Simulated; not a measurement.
## One crystal, many levels of theory: SnS2 (layers cut from the bulk crystal)

Aim: the gap of SnS2 (layers cut from the bulk crystal) at several levels of theory on one structure, with the time that each takes.

Method: density functionals, hybrids and G0W0, plane waves, PAW.

## 1. The starting structure

The cell holds 3 atoms: 2 S and 1 Sn. Its edges and angles: a = 3.667 Å, b = 3.667 Å, c = 29.100 Å, α = 90.0°, β = 90.0°, γ = 120.0°. It derives from SnS2. Vacuum lies along c.

The structure was relaxed with PBE-D3(BJ). In the band run's own cell and settings the largest force is 0.07 eV/Å. The runs that relaxed it are not among those shown. The Coulomb interaction is cut off across the vacuum.

The logs state that the PAW files were generated under PBE.

## 2. PBE on the 6×6×1 mesh

Levels along a band path and on the mesh show where this functional puts the band edges.

This step: DFT, PBE, plane waves, PAW; PAW set soft_1.

Contents of input.yaml:

```yaml
crystal:
  lattice:
    - [3.6673868508, 0.0, 0.0]
    - [-1.8336934254, 3.1760501783, 0.0]
    - [0.0, 0.0, 29.1]
  atoms:
    - { symbol: S, position: [0.0, 0.0, 0.4490439203] }
    - { symbol: Sn, position: [0.3333333333, 0.6666666667, 0.5] }
    - { symbol: S, position: [0.6666666667, 0.3333333333, 0.5509560797] }
  periodic: [true, true, false]
kpoints:
  mp_grid: { grid: [6, 6, 1] }
  band_path:
    path:
      - [0, 0, 0]
      - [0.5, 0, 0]
      - [0.3333333333333, 0.3333333333333, 0]
      - [0, 0, 0]
    npoints: 10
hamiltonian:
  xc: pbe
  pseudopotentials: { kind: paw, paw: { folder: soft_1 } }
scf:
  occupations: { method: fermi_dirac, width: 0.02 }
  n_extra_bands: 5
output:
  eigenvalues: true
  forces: true
  stress: true
  write_density: true
  write_potential: true
  elf: true
  volumetric_format: npy
```

Command:

```
$ dft run input.yaml --threads 4 --pin off --max-ram 17510MiB --backend cpu --events-out ev --progress --plain --runs-dir out
```

Numbers of over 12 decimals in the logs are rounded to 6 here.

The log of the run:

```text
scf.n_extra_bands = 5 over 13 filled bands (N_el = 26.0): the run solves 18 bands
Engine: dft, aarch64-unknown-linux-gnu
Pseudopotentials: kind: paw
Pseudopotential: S, paw, valence charge 6, recommended cutoff 420 eV (normal), soft_1/S.paw
Pseudopotential: Sn, paw, valence charge 14, recommended cutoff 420 eV (normal), soft_1/Sn.paw
Functional definition: PBE
  parameter kappa = 0.804
  parameter beta = 0.066725
  exchange = pbe_x(kappa = kappa, mu = beta*pi^2/3)
  correlation = pbe_c(beta = beta)
Crystal: 3 atoms, lattice volume = 338.951 Å³
Basis set: ecut = 420 eV, 6577 PW (Γ), exchange–correlation on 50×50×400 points (8 copies of the dense FFT grid, shifted against one another)
Bands: 18, of which v1, the nominal top of the filled ones, is band 13 counted from 1 (12 counted from 0)
Symmetry: 12 space group operations
Space group: P-3m1 (ITA 164), of the structure as read, at distance tolerance 7.0e-5 Å
k-points: 7 of 36
Non-local potential: S, projectors of the file, l = 0: 2, l = 1: 2, l = 2: 1
Non-local potential: Sn, projectors of the file, l = 0: 2, l = 1: 2, l = 2: 2, l = 3: 1
PAW form: soft (Blöchl's): semilocal exchange-correlation on the pseudo side does not see the compensation charge
PAW one-centre angular grid: S, 110 points (default); XC on 64 Gauss nodes
PAW one-centre angular grid: Sn, 590 points (default); XC on 64 Gauss nodes
Initial density: superposition of atomic densities (neutral atoms: chi_scale 0, normalization atom)
Initial wavefunctions: pseudopotential atomic-orbital guess
Functional: x = pbe(κ = 0.804, μ = 0.219515), c = pbe(β = 0.066725)
SCF iter   1: F=—  HF=-7830.067916 eV  |F-HF|=—  |Δ(HF+E_count)|=         —  Δρ=1.83e-2  dr2=1.80e0  ethr=3.10e-3  ⟨swp⟩=16.6  Hψ=1340  notcnv=0
preconditioner: auto → none  [insulator: Δε(μ)=2.060 eV  Ē_g=16.015 eV  σ=0.020 eV  W_gap=1.00  n_scr=16 (ndim 8)  ℏωp=10.3 eV  f_vac=0.760  D(μ)=0.00/eV (n_scr^D=0)  ε∞_Penn≈1.4]
SCF iter   2: F=—  HF=-7829.627146 eV  |F-HF|=—  |Δ(HF+E_count)|=   4.41e-1  Δρ=8.56e-3  dr2=3.88e-1  ethr=3.10e-3  ⟨swp⟩=4.9  Hψ=406  notcnv=0  defer=7
SCF iter   3: F=—  HF=-7829.549607 eV  |F-HF|=—  |Δ(HF+E_count)|=   7.75e-2  Δρ=4.36e-3  dr2=6.63e-2  ethr=1.49e-3  ⟨swp⟩=4.6  Hψ=292  notcnv=0  defer=7
SCF iter   4: F=—  HF=-7829.543340 eV  |F-HF|=—  |Δ(HF+E_count)|=   6.27e-3  Δρ=1.81e-3  dr2=7.63e-3  ethr=2.55e-4  ⟨swp⟩=3.9  Hψ=279  notcnv=0  defer=7
SCF iter   5: F=—  HF=-7829.543435 eV  |F-HF|=—  |Δ(HF+E_count)|=   9.57e-5  Δρ=3.28e-4  dr2=2.52e-4  ethr=2.94e-5  ⟨swp⟩=3.6  Hψ=240  notcnv=0  defer=7
SCF iter   6: F=—  HF=-7829.543549 eV  |F-HF|=—  |Δ(HF+E_count)|=   1.14e-4  Δρ=6.73e-5  dr2=1.19e-5  ethr=9.71e-7  ⟨swp⟩=2.4  Hψ=227  notcnv=0  defer=7
SCF iter   7: F=—  HF=-7829.543555 eV  |F-HF|=—  |Δ(HF+E_count)|=   6.02e-6  Δρ=3.91e-5  dr2=4.80e-6  ethr=4.56e-8  ⟨swp⟩=3.4  Hψ=283  notcnv=0  defer=7
SCF iter   8: F=—  HF=-7829.543553 eV  |F-HF|=—  |Δ(HF+E_count)|=   2.37e-6  Δρ=1.94e-5  dr2=1.18e-6  ethr=1.85e-8  ⟨swp⟩=2.1  Hψ=182  notcnv=0  defer=7
SCF iter   9: F=-7829.543552 eV  HF=-7829.543552 eV  |F-HF|=5.66e-8  |Δ(HF+E_count)|=   6.66e-7  Δρ=4.11e-6  dr2=4.23e-8  ethr=3.85e-10  ⟨swp⟩=25.6  Hψ=1555  notcnv=0
SCF 1 converged in 9 iterations: F = -7829.543552 eV  dr2 = 4.23e-8
[...]
NSCF: frozen V_eff on 31 k-points
SCF converged after 9 iterations
Free energy (F): -7829.543552 eV
Harris-Foulkes:  -7829.543552 eV  (|F-HF|=5.66e-8)
Internal energy: -7829.543552 eV  (E = F + TS)
E sigma→0 (E₀):  -7829.543552 eV
Fermi energy:    -5.976818 eV
--- Per-component energies (eV) ---
  E_band       = -458.771048
  E_kinetic    = 378.595072
  E_local      = -32648.021083  (includes V_loc(G=0)·N_el)
  E_nonlocal   = 214.303981
  E_hartree    = 16093.296452
  E_xc         = -302.097809
  E_vxc        = -243.752362  (∫ρ·V_xc dr)
  E_paw        = -5589.119367  (= ΣΔE_a)
  E_vpaw       = -346.501094  (= ΣTr[D̂ρ^β])
  E_aug_tail   = 0.000294  (compensation charges beyond the density's cutoff)
  E_ewald      = 14023.498908
  E_smearing   = -0.000000  (= −TS)
  E_closure    = -0.000000  (closes the sum)
  Σ components = -7829.543552   (vs F -7829.543552, Δ=0.00e0)
--- Forces (eV/Å), atoms counted from 1 ---
  atom   1  S     -0.00000000    -0.00000000    -0.07258243
  atom   2  Sn     0.00000000     0.00000000     0.00000000
  atom   3  S      0.00000000     0.00000000     0.07258243
  max |Σ_I F_I| component: 1.85e-17 eV/Å
--- 2D stress c σ (N/m, compression-positive) ---
        1.000147       0.000000       0.000000
        0.000000       1.000147       0.000000
        0.000000       0.000000       0.000000
  P = ½ c Tr σ = 1.0001 N/m
--- Band table (eV; the first three rows and the last of 7) ---
  k-point 0: bands = [... 9 lower, -7.2362, -7.2362, -6.8593, -6.8593, -4.3454, -2.9139, -1.3097, -1.3097, ... 1 higher]
  k-point 1: bands = [... 9 lower, -7.8818, -7.8325, -7.4893, -6.7719, -3.8240, -2.0775, -1.1119 (-1.1119°), -0.7350, ... 1 higher]
  k-point 2: bands = [... 9 lower, -8.7770, -8.6648, -7.2877, -6.9272, -4.6850, -1.8252, -0.5615, -0.1601, ... 1 higher]
  k-point 6: bands = [... 9 lower, -10.2938, -9.8851, -7.4114, -7.4114, -4.1058, -0.6364, -0.6364, 0.7746, ... 1 higher]
  ° read free of the cell's end (the report's vacuum.weakly_bound_levels)
```

Wall time 2.6 s (4 threads of Arm Neoverse V1, shared host); peak memory 0.57 GiB.

In the SCF lines HF is the Harris–Foulkes energy and dr2 the Hartree energy of the density residual, in eV; the loop may stop once dr2 is under the threshold and the program's other checks hold. Hψ counts applications of the Hamiltonian.

This step gave:

```yaml
filled_bands: 13
gap: 1.572 eV
valence_top_at: k = (0.150, 0.000, 0.000)
conduction_bottom_at: M
least_direct_gap: 1.831 eV
cell_height: 29.10 Å
thickness_between_outer_atoms: 2.966 Å
ionisation_potential_top_face: 6.767 eV
electron_affinity_top_face: 5.196 eV
```

Over mesh and path the gap is 1.572 eV, from k = (0.150, 0.000, 0.000) to k = (0.500, 0.000, 0.000). The least direct gap found is 1.831 eV, at k = (0.500, 0.000, 0.000). On the 6×6×1 mesh alone the same run gives 1.576 eV, so that mesh misses an edge of PBE: 1.576 − 1.572 = +0.004 eV.

## 3. PBE+SOC on the 6×6×1 mesh

This run has two-component orbitals with spin-orbit coupling.

This step: DFT, PBE with spin-orbit coupling, plane waves, PAW; PAW set soft_1.

Contents of input.yaml:

```yaml
crystal:
  lattice:
    - [3.6673868508, 0.0, 0.0]
    - [-1.8336934254, 3.1760501783, 0.0]
    - [0.0, 0.0, 29.1]
  atoms:
    - { symbol: S, position: [0.0, 0.0, 0.4490439203] }
    - { symbol: Sn, position: [0.3333333333, 0.6666666667, 0.5] }
    - { symbol: S, position: [0.6666666667, 0.3333333333, 0.5509560797] }
  periodic: [true, true, false]
kpoints:
  mp_grid: { grid: [6, 6, 1] }
  band_path:
    path:
      - [0.0, 0.0, 0.0]
      - [0.5, 0.0, 0.0]
      - [0.3333333333, 0.3333333333, 0.0]
      - [0.15, 0.0, 0.0]
    npoints: 1
hamiltonian:
  xc: pbe
  pseudopotentials: { kind: paw_fr, paw: { folder: soft_1 } }
scf:
  occupations: { method: fixed }
  n_extra_bands: 10
magnetization:
  noncollinear: true
  spin_orbit: true
output:
  eigenvalues: true
  forces: true
  stress: true
```

The log of the run:

```text
[...]
non-collinear run that drives no moment, with spin-orbit: no starting moment large enough to seed its density (crystal.atoms[].spin), no starting occupations that ask for one, no magnetisation constraint and no magnetic field, so the semilocal B_xc is pinned to zero
Crystal: 3 atoms, lattice volume = 338.951 Å³
Basis set: ecut = 420 eV, 6577 PW (Γ), exchange–correlation on 50×50×400 points (8 copies of the dense FFT grid, shifted against one another)
Bands: 36, of which v1, the nominal top of the filled ones, is band 26 counted from 1 (25 counted from 0)
Symmetry: 12 space group operations + 12 with time reversal
[...]
k-points: 7 of 36
Projection manifold: j_resolved (fully-relativistic pseudo-atomic orbitals)
[...]
--- Forces (eV/Å), atoms counted from 1 ---
  atom   1  S      0.00000000    -0.00000000    -0.06896772
  atom   2  Sn     0.00000000     0.00000000     0.00000000
  atom   3  S      0.00000000     0.00000000     0.06896772
  max |Σ_I F_I| component: 0.00e0 eV/Å
--- 2D stress c σ (N/m, compression-positive) ---
        0.980496      -0.000000       0.000000
        0.000000       0.980496       0.000000
        0.000000       0.000000       0.000000
  P = ½ c Tr σ = 0.9805 N/m
--- Band table (eV; the first three rows and the last of 7) ---
  k-point 0: bands = [... 22 lower, -6.8803, -6.8803, -6.8341, -6.8341, -4.3397, -4.3397, -2.9524, -2.9524, ... 6 higher]
  k-point 1: bands = [... 22 lower, -7.4842, -7.4842, -6.7691, -6.7691, -3.8211, -3.8211, -2.1208, -2.1208, ... 6 higher]
  k-point 2: bands = [... 22 lower, -7.2875, -7.2875, -6.9240, -6.9240, -4.6813, -4.6813, -1.8461, -1.8461, ... 6 higher]
  k-point 6: bands = [... 22 lower, -7.4154, -7.4154, -7.4046, -7.4046, -4.1011, -4.1011, -0.7566, -0.7566, ... 6 higher]
  ° read free of the cell's end (the report's vacuum.weakly_bound_levels)
[key lines of the parts left out:]
SCF converged after 9 iterations
Magnetization: |M| = 0.0000 μB,  M = (+0.0000, +0.0000, +0.0000) μB
Free energy (F): -7831.690363 eV
Fermi energy:    -6.769083 eV
```

The job ended after 8.2 s (4 threads; peak memory 1.1 GiB; 31 s of CPU time).

This step gave:

```
gap                             : 1.575 eV
valence top at                  : k = (0.150, 0.000, 0.000)
conduction bottom at            : M
least direct gap                : 1.833 eV
cell height                     : 29.10 Å
thickness between outer atoms   : 2.966 Å
ionisation potential (top face) : 6.765 eV
electron affinity (top face)    : 5.190 eV
```

Over mesh and listed points the gap is 1.575 eV, from k = (0.150, 0.000, 0.000) to k = (0.500, 0.000, 0.000). The least direct gap found is 1.833 eV, at k = (0.500, 0.000, 0.000). On the 6×6×1 mesh alone the same run gives 1.579 eV, so that mesh misses an edge of PBE+SOC: 1.579 − 1.575 = +0.004 eV. PBE+SOC against PBE: 1.575 − 1.572 = +0.003 eV, with the same mesh, set of files (read in its fully relativistic form for the spin-orbit run) and cutoff, and both edges at the same k points. The spin-orbit run sees mesh and listed points alone, so its gap is an upper bound: the coupling can move an edge off these points, and the change over the zone, its sign included where it is small, is not known.

## 4. HSE06 on the 6×6×1 mesh

HSE06 mixes in a quarter of exact exchange at short range.

This step: DFT, HSE06, plane waves, PAW; PAW set soft_1.

input.yaml, the sections that differ from step 3:

```yaml
hamiltonian:
  xc: hse06
  pseudopotentials: { kind: paw, paw: { folder: soft_1 } }
scf:
  occupations: { method: fixed }
  n_extra_bands: 5
output:
  eigenvalues: true
  write_density: true
  write_potential: true
  elf: true
  volumetric_format: npy
# crystal, kpoints: as in step 3
# magnetization: removed
```

The log of the run:

```text
[...]
davidson cushion auto → on  (no smearing: the cushion is to keep the highest requested band from converging to the state above it; pin scf.eigensolver.cushion to override)
Crystal: 3 atoms, lattice volume = 338.951 Å³
Basis set: ecut = 420 eV, 6577 PW (Γ)
Bands: 18, of which v1, the nominal top of the filled ones, is band 13 counted from 1 (12 counted from 0)
[... 1 set-up line left out ...]
[...]
k-points: 7 of 36
[...]
k-point 0: bands = [... 9 lower, -7.9246, -7.9246, -7.4911, -7.4911, -4.0571, -2.6166, -0.8694, -0.8694, ... 1 higher]
  k-point 1: bands = [... 9 lower, -8.6251, -8.5447, -8.2429, -7.3962, -3.5077, -1.7256, -0.7179, -0.2366, ... 1 higher]
  k-point 2: bands = [... 9 lower, -9.6305, -9.4828, -8.0292, -7.5687, -4.4483, -1.4542, -0.1909, 0.3944, ... 1 higher]
  k-point 6: bands = [... 9 lower, -11.2764, -10.8164, -8.1406, -8.1406, -3.7985, -0.1800, -0.1800, 1.4254, ... 1 higher]
  the weakly bound empty levels are not read free of the cell's end (exact_exchange)
[key lines of the parts left out:]
Free energy (F): -7834.751711 eV
Fermi energy:    -7.396228 eV
```

Elapsed: 50 s, on 4 threads; peak memory 4.2 GiB.

This step gave:

```yaml
gap: 2.392 eV
valence_top_at: k = (0.150, 0.000, 0.000)
conduction_bottom_at: M
least_direct_gap: 2.680 eV
ionisation_potential_top_face: 7.392 eV
electron_affinity_top_face: 5.000 eV
exact_exchange_fraction: 0.25
```

Over mesh and listed points the gap is 2.392 eV, from k = (0.150, 0.000, 0.000) to k = (0.500, 0.000, 0.000). The least direct gap found is 2.680 eV, at k = (0.500, 0.000, 0.000). On the 6×6×1 mesh alone the same run gives 2.396 eV, so that mesh misses an edge of HSE06: 2.396 − 2.392 = +0.004 eV. HSE06 against PBE: 2.392 − 1.572 = +0.820 eV, with the same mesh, files and cutoff, and both edges at the same k points. The program's warnings for this run: xc potential rough in thin density.

## 5. G0W0@PBE, 6×6×1 mesh, 403 empty bands, screening to 65 eV, PAW set soft_1 files

G0W0 replaces the xc potential by a self-energy built once from the orbitals of the start. Levels are corrected in the window of bands that the input names, at points of the mesh.

This step: G0W0 on PBE, plane waves, PAW; PAW set soft_1.

Contents of input.yaml:

```yaml
crystal:
  lattice:
    - [3.6673868508, 0.0, 0.0]
    - [-1.8336934254, 3.1760501783, 0.0]
    - [0.0, 0.0, 29.1]
  atoms:
    - { symbol: S, position: [0.0, 0.0, 0.4490439203] }
    - { symbol: Sn, position: [0.3333333333, 0.6666666667, 0.5] }
    - { symbol: S, position: [0.6666666667, 0.3333333333, 0.5509560797] }
  periodic: [true, true, false]
kpoints:
  mp_grid: { grid: [6, 6, 1] }
hamiltonian:
  xc: pbe
  pseudopotentials: { kind: paw, paw: { folder: soft_1 } }
scf:
  occupations: { method: fixed }
  convergence: { dr2_threshold: 1.0e-10 }
gw:
  n_empty_bands: 403
  ecut_chi: 65.0
  qp_bands: [v2, c2]
  qp_kpoints: band_edges
  screening: { model: contour_deformation }
```

The log of the run:

```text
[...]
Crystal: 3 atoms, lattice volume = 338.951 Å³
Basis set: ecut = 420 eV, 6577 PW (Γ)
Bands: 17, of which v1, the nominal top of the filled ones, is band 13 counted from 1 (12 counted from 0)
[... 1 set-up line left out ...]
[...]
k-points: 7 of 36
[...]
1    15     -2.0774    -7.8066    -3.7336   -12.2598  0.7753    -1.3480    -1.3577  root
[...]
6    12     -7.4113   -17.7217     2.3163   -14.7849  0.7184    -8.0445    -8.0318  root
     6    13     -7.4113   -17.7217     2.3163   -14.7849  0.7184    -8.0445    -8.0318  root
     6    14     -4.1058   -11.1434    -3.1787   -15.2349  0.7506    -3.1724    -3.1931  root
     6    15     -0.6363    -7.7874    -4.0203   -12.6442  0.7714     0.2227     0.2002  root
[key lines of the parts left out:]
SCF converged after 11 iterations
Free energy (F): -7829.543579 eV
Fermi energy:    -6.771825 eV
```

Wall time 1.7 min (4 threads); peak memory 2.3 GiB; 6.5 min of CPU time.

This step gave:

| Item | Value |
| --- | --- |
| bands summed | 416 |
| plane waves in the screening matrix | 429 |
| G0W0 gap over the corrected points | 2.853 eV |
| k of the valence top | 0, 0.1667, 0 |
| k of the conduction bottom | 0, -0.5, 0 |
| starting gap on the mesh | 1.576 eV |
| Z at the valence top | 0.7322 |
| Z at the conduction bottom | 0.7674 |
| least direct G0W0 gap over the corrected points | 3.146 eV |

Over all 7 irreducible mesh points the G0W0 gap is 2.853 eV, from k = (0.000, 0.167, 0.000) to k = (0.000, -0.500, 0.000). The PBE gap of this run on the mesh is 1.576 eV. The two states that bound the G0W0 gap lie that far apart at the start, so the correction of the gap is 2.853 − 1.576 = +1.277 eV.

## 6. Gap and time by level

Each gap is the least one over the points named; times are wall times on shared hosts, not benchmarks. A G0W0 time includes the run's own self-consistent start. Runs with listed points see these and the mesh alone, so an edge that moves elsewhere is missed. Rows marked * are further runs, not shown as steps, whose inputs differ from the G0W0 step on the same start in the columns given; solver thresholds can differ too. Symmetry makes (0.500, 0.000, 0.000) and (0.000, -0.500, 0.000) one point.

| level | mesh | files, cutoff | bands summed, screening | points | gap (eV) | valence top | conduction bottom | least direct gap (eV) | time |
| --- | --- | --- | --- | --- | --- | --- | --- | --- | --- |
| PBE | 6×6×1 | soft_1 PAW, 420 eV | - | mesh and path | 1.572 | (0.150, 0.000, 0.000) | (0.500, 0.000, 0.000) | 1.831 | 2.6 s |
| PBE+SOC | 6×6×1 | soft_1 PAW, 420 eV | - | mesh and listed points | 1.575 | (0.150, 0.000, 0.000) | (0.500, 0.000, 0.000) | 1.833 | 8.2 s |
| HSE06 | 6×6×1 | soft_1 PAW, 420 eV | - | mesh and listed points | 2.392 | (0.150, 0.000, 0.000) | (0.500, 0.000, 0.000) | 2.680 | 50 s |
| G0W0@PBE* | 6×6×1 | soft_1 PAW, 420 eV | 179, 36 eV | all 7 irreducible mesh points | 2.867 | (0.000, 0.167, 0.000) | (0.000, -0.500, 0.000) | 3.176 | 24 s |
| G0W0@PBE | 6×6×1 | soft_1 PAW, 420 eV | 416, 65 eV | all 7 irreducible mesh points | 2.853 | (0.000, 0.167, 0.000) | (0.000, -0.500, 0.000) | 3.146 | 1.7 min |

## 7. Outcome

| Quantity | Value |
| --- | --- |
| PBE, over mesh and path | 1.572 eV |
| PBE+SOC, over mesh and listed points | 1.575 eV |
| HSE06, over mesh and listed points | 2.392 eV |
| G0W0@PBE (416 bands, 6×6×1), over all 7 irreducible mesh points | 2.853 eV |
| known limits | finite bands, screening cutoff and k mesh; no spin-orbit coupling in G0W0; screening cutoff under 40 eV in some runs |

The rows run from 1.572 eV (PBE) to 2.867 eV (G0W0@PBE (179 bands, 6×6×1)). They differ in bands and screening cutoff of G0W0 and the points over which the gap was sought as well as in level, so only pairs that share these are like for like. PBE+SOC against PBE: 1.575 − 1.572 = +0.003 eV, with the same mesh, set of files (read in its fully relativistic form for the spin-orbit run) and cutoff, and both edges at the same k points. The spin-orbit run sees mesh and listed points alone, so its gap is an upper bound: the coupling can move an edge off these points, and the change over the zone, its sign included where it is small, is not known. HSE06 against PBE: 2.392 − 1.572 = +0.820 eV, with the same mesh, files and cutoff, and both edges at the same k points. G0W0@PBE (416 bands, 6×6×1) moves the gap of its own start on the mesh by 2.853 − 1.576 = +1.277 eV, between the same two levels. Over mesh and path, PBE puts the valence top at k = (0.150, 0.000, 0.000), where no G0W0 correction was computed. The G0W0 gap over the whole zone is therefore not known from this run; at its settings it can only be equal to or under the 2.853 eV found, and no correction is carried over from another point. For the start itself the gap is 1.572 eV over mesh and path and 1.576 eV on the mesh of the G0W0 run. What spin-orbit coupling does to the G0W0 levels was not computed, so no sum with the G0W0 gap is formed. For G0W0@PBE: from 179 bands and 36 eV to 416 bands and 65 eV the gap moves by 2.853 − 2.867 = −0.014 eV; bands and screening cutoff rise together, so their parts are not told apart. Two runs can't test a law of convergence, so the limit is not known. The G0W0 runs are scalar-relativistic. No pair of G0W0 runs that differ in the mesh alone is shown (6×6×1 is a supercell whose nearest images lie 22 Å apart), so the error from the mesh is not known here. G0W0 is shown with one set of atomic data (soft_1 PAW), so the error from the files is not known here. A screening cutoff under 40 eV is crude: G0W0@PBE with 179 bands at 36 eV.

[Paths, hosts, dates, memory and timing lines, banners, echoed tables and standing remarks are left out of the program output.]

[Logs are printed without paths, hosts, clocks, repeated set-up lines and the standing remarks that a program may print on its own settings, such as how far it seeks lower states.]

[Runs of the session that timed out or met a known fault of the program may be left out.]

[Cells called generated may have been cut or substituted from an entry of the Crystallography Open Database or the Materials Project.]

[Hosts, paths, dates, database ids (printed as entryN), source tags and the programs' standing remarks are cut or masked in the printed files.]
